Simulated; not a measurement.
# V_Ga (−1) in a 54-atom cell of GaP (F-43m), part 2 of 2

Wanted: the geometry of V_Ga at charge −1 in GaP (F-43m), and the states that it brings. We take a cell of 54 host atoms with 1 Ga taken out.

Plane-wave PAW DFT, r2SCAN and HSE06; relaxation and single points of a defect supercell at fixed charge in a uniform background.

So far. Step 3 (Single point): Under r2SCAN at the first k-point of a 2×2×2 shifted mesh, the highest filled state is spin down, spread over 5 of 53 atoms, and the lowest empty one, 0.43 eV above it, is spin down, spread over 7 of 53 atoms.

## (3) Single point (continued)

Level of this step: plane-wave PAW DFT, r2SCAN; single point of a supercell at fixed charge in a uniform background; PAW set soft_1.

Isotropic hyperfine couplings from the contact spin densities (Fermi contact term with core polarisation, no dipolar part), the largest:

```csv
atom,isotope,distance from the centre (Å),contact spin density (e/Å³),A (MHz)
P28,31P,2.26,1.43,191.7
P40,31P,2.26,1.42,191.1
P24,31P,2.27,1.42,190.7
P22,31P,2.27,1.31,176.3
Ga9,69Ga,3.81,-0.310,-24.7
Ga25,69Ga,3.81,-0.309,-24.6
Ga5,69Ga,3.81,-0.308,-24.6
Ga37,69Ga,3.81,-0.308,-24.6
Ga50,69Ga,3.81,-0.307,-24.5
Ga35,69Ga,3.81,-0.307,-24.5
```

## (4) Single point, HSE06

Exact exchange opens the gap and lessens the self-interaction that spreads bound carriers; this run is a single point, since a relaxation would cost many times more. This run also reports how far each state near the gap is spread, and the spin density at the nuclei.

Input file qm1_M2.hybm/input.yaml:

```yaml
crystal:
  checkpoint: "../qm1_M2.relax.run"
  host: checkpoint
total_charge: -1
basis:
  ecutwfc: 420
  xc_grid: 2
hamiltonian:
  xc: hse06
  pseudopotentials: { kind: paw, paw: { folder: soft_1 } }
kpoints:
  mp_grid: { grid: [2, 2, 2], shift: [0.5, 0.5, 0.5] }
magnetization:
  spin_polarized: true
  initial_magnetization: 2
  spin_locking: { lock_magnetization: hard }
scf:
  occupations: { method: fermi_dirac, width: 0.01 }
  max_iter: 60
output:
  forces: true
  charged_corrections:
    epsilon: 10.68
    static_epsilon: 12.72
    defect_position: [0.666667, 0.333333, 0.666667]
  eigenvalues: true
  eigenstates: { localisation: true }
  efg: {}
checkpoint:
  write: "../qm1_M2.hybm.run"
  compress: false
  write_wavefunctions: false
  write_every: 100000
```

Run with:

```sh
$ dft run input.yaml --threads 32 --pin off --max-ram 84787MiB --backend cuda --events-out ev --progress --plain --runs-dir out --max-vram 78GiB
```

Numbers of over 12 decimals in the logs are rounded to 6 here.

Output:

```text
[...]
Crystal: 53 atoms, lattice volume = 1093.658 Å³
Basis set: ecut = 420 eV, 21331 PW (Γ), exchange–correlation on 160×160×160 points (8 copies of the dense FFT grid, shifted against one another)
Bands: 291, of which v1, the nominal top of the filled ones, is band 237 counted from 1 (236 counted from 0)
Symmetry: 1 space group operations
[...]
k-points: 4 of 8 (time reversal used)
[...]
Starting moments: Σ|m| = 2 μB on 4 of 53 sites
[...]
SCF iter   2: F=—  HF=-118773.955863 eV  |Δ(HF+E_count)|=    5.57e0  Δρ=1.45e-2 (↑1.45e-2 ↓1.44e-2)  dr2=7.02e0  dr2_m=2.90e-2  M=2.000 μB ∫|m|=2.067 μB  Hψ=5360
[...]
SCF iter  10: F=—  HF=-118774.021578 eV  |Δ(HF+E_count)|=   1.84e-4  Δρ=4.33e-5 (↑4.16e-5 ↓4.33e-5)  dr2=3.15e-5  dr2_m=1.31e-5  M=2.000 μB ∫|m|=2.080 μB  Hψ=13173
[...]
Per-site moments (μB) at R_I (Å): [(-4.539204568772582e-5, 0.973877), (0.046019, 0.973842), (1.4376282739760825e-5, 0.974028), [... 6 left out ...]
Free energy (F): -118801.480494 eV
Frozen-core exchange: fock
[...]
Internal energy: -118801.480494 eV  (E = F + TS)
E sigma→0 (E₀):  -118801.480494 eV
Entropy (-TS):   -0.000000 eV (-0.000 meV/atom)
Fermi energy:    6.865699 (↑ 7.627332, ↓ 6.865699) eV
[...]
--- Forces (eV/Å), atoms counted from 1 ---
  atom   1  Ga     0.00124673     0.00537167     0.00120727
  atom   2  P     -0.00129153     0.00766440     0.00020023
  [... 2 atoms left out ...]
  atom   5  Ga    -0.01037912     0.01177228    -0.02286474
  [... 1 atom left out ...]
  [... 47 more lines of this table ...]
  max |Σ_I F_I| component: 3.00e-4 eV/Å
[...]
E_corr1          = +0.188986  (monopole, q²α_M/2εL)
[...]
--- Band table (eV; the first three rows and the last of 8) ---
[...]
[key lines of the parts left out:]
Magnetization: 2.0000 μB (238.0000 up, 236.0000 down)
```

Run time: 52 s. Hardware: 1 × NVIDIA GB200 with 32 threads of Arm Neoverse V2, shared host; peak memory 5.1 GiB; 5.8 min of CPU time.

Under HSE06 at a 2×2×2 shifted mesh the largest force component on this structure is 0.04 eV/Å.

Under HSE06 at the first k-point of a 2×2×2 shifted mesh, the highest filled state is spin down, spread over 5 of 53 atoms, and the lowest empty one, 0.48 eV above it, is spin down, spread over 6 of 53 atoms.

The largest moments in the atoms' spheres: P40 0.20, P28 0.20, P24 0.20, P22 0.20, P2 0.05, P32 0.05 μB.

Isotropic hyperfine couplings from the contact spin densities (Fermi contact term with core polarisation, no dipolar part), the largest:

```csv
atom,isotope,distance from the centre (Å),contact spin density (e/Å³),A (MHz)
P28,31P,2.26,1.18,158.1
P40,31P,2.26,1.17,157.4
P24,31P,2.27,1.17,157.0
P22,31P,2.27,1.03,137.8
Ga9,69Ga,3.81,-0.380,-30.3
```

From the caveats of place-levels on the HSE06 run of this state at a 2×2×2 shifted mesh, each cut to its opening words:

- charge −1 (2 μB): how wide its charge is, is not read beside other atoms or cores, and a band state would take no correction
- charge −1 (2 μB): it set out from the moments of a save, which an earlier run chose
- charge −1 (2 μB): flagged: stability check not made

## (5) Results

* charge: −1
* total moment: 2.00 μB, locked in the input
* energy gained in the first finished relaxation of this state as set up: 0.95 eV, from the randomly displaced start
* largest displacement from the ideal sites (r2SCAN): 0.10 Å
* atoms nearest to the centre (r2SCAN): P 2.26, P 2.26, P 2.27, P 2.27, Ga 3.81, Ga 3.81, Ga 3.81, Ga 3.81, Ga 3.81, Ga 3.81, Ga 3.81, Ga 3.81, Ga 3.81, Ga 3.81 Å
* correction by place-levels, image charge and alignment (HSE06): 0.43 eV
* highest filled state at the first k-point (r2SCAN, 2×2×2 shifted mesh): spin down, spread over 5 of 53 atoms
* lowest empty state at the first k-point (r2SCAN, 2×2×2 shifted mesh): 0.43 eV above it, spin down, spread over 7 of 53 atoms
* largest moment in an atom's sphere (r2SCAN, 2×2×2 shifted mesh): 0.20 μB on P40, 2.3 Å from the centre; 3 others come within a tenth of that
* largest contact hyperfine coupling (r2SCAN, 2×2×2 shifted mesh): 192 MHz (31P, P28)
* highest filled state at the first k-point (HSE06, 2×2×2 shifted mesh): spin down, spread over 5 of 53 atoms
* lowest empty state at the first k-point (HSE06, 2×2×2 shifted mesh): 0.48 eV above it, spin down, spread over 6 of 53 atoms
* largest moment in an atom's sphere (HSE06, 2×2×2 shifted mesh): 0.20 μB on P40, 2.3 Å from the centre; 3 others come within a tenth of that
* largest contact hyperfine coupling (HSE06, 2×2×2 shifted mesh): 158 MHz (31P, P28)

In words: At charge −1 the cell relaxes by 0.95 eV from its start (a figure that depends in part on that start) in its first finished relaxation; after the last one (r2SCAN) atoms stand up to 0.10 Å from the ideal sites; at the first k-point (r2SCAN, 2×2×2 shifted mesh) the highest filled state is spread over 5 of 53 atoms and the lowest empty one lies 0.43 eV above it. place-levels (HSE06) holds charge −1 at 2 μB (lowest) and 0 μB (0.30 eV over the lowest), and puts (0/−1) at 0.32 eV and (−1/−2) at 0.89 eV above the valence top, with a gap of 2.29 eV. The energy fell by 0.955 eV from the randomly displaced start; against the sites as typed, P28 ends farthest off, by 0.10 Å, once the mean shift is taken out. What this leaves open (r2SCAN results): r2SCAN makes the gap too small and tends to spread out bound carriers.

[Logs are printed without paths, hosts, clocks, repeated set-up lines and the standing remarks that a program may print on its own settings, such as how far it seeks lower states.]

[Hosts, paths, dates, database ids (printed as entryN), source tags and the programs' standing remarks are cut or masked in the printed files.]

[A defect's name tells the site on which it was built; relaxed atoms can leave that site.]

[For some hosts the program warned that the k-mesh of the response run may be too coarse for force constants and the static dielectric constant; such warnings are not shown here.]
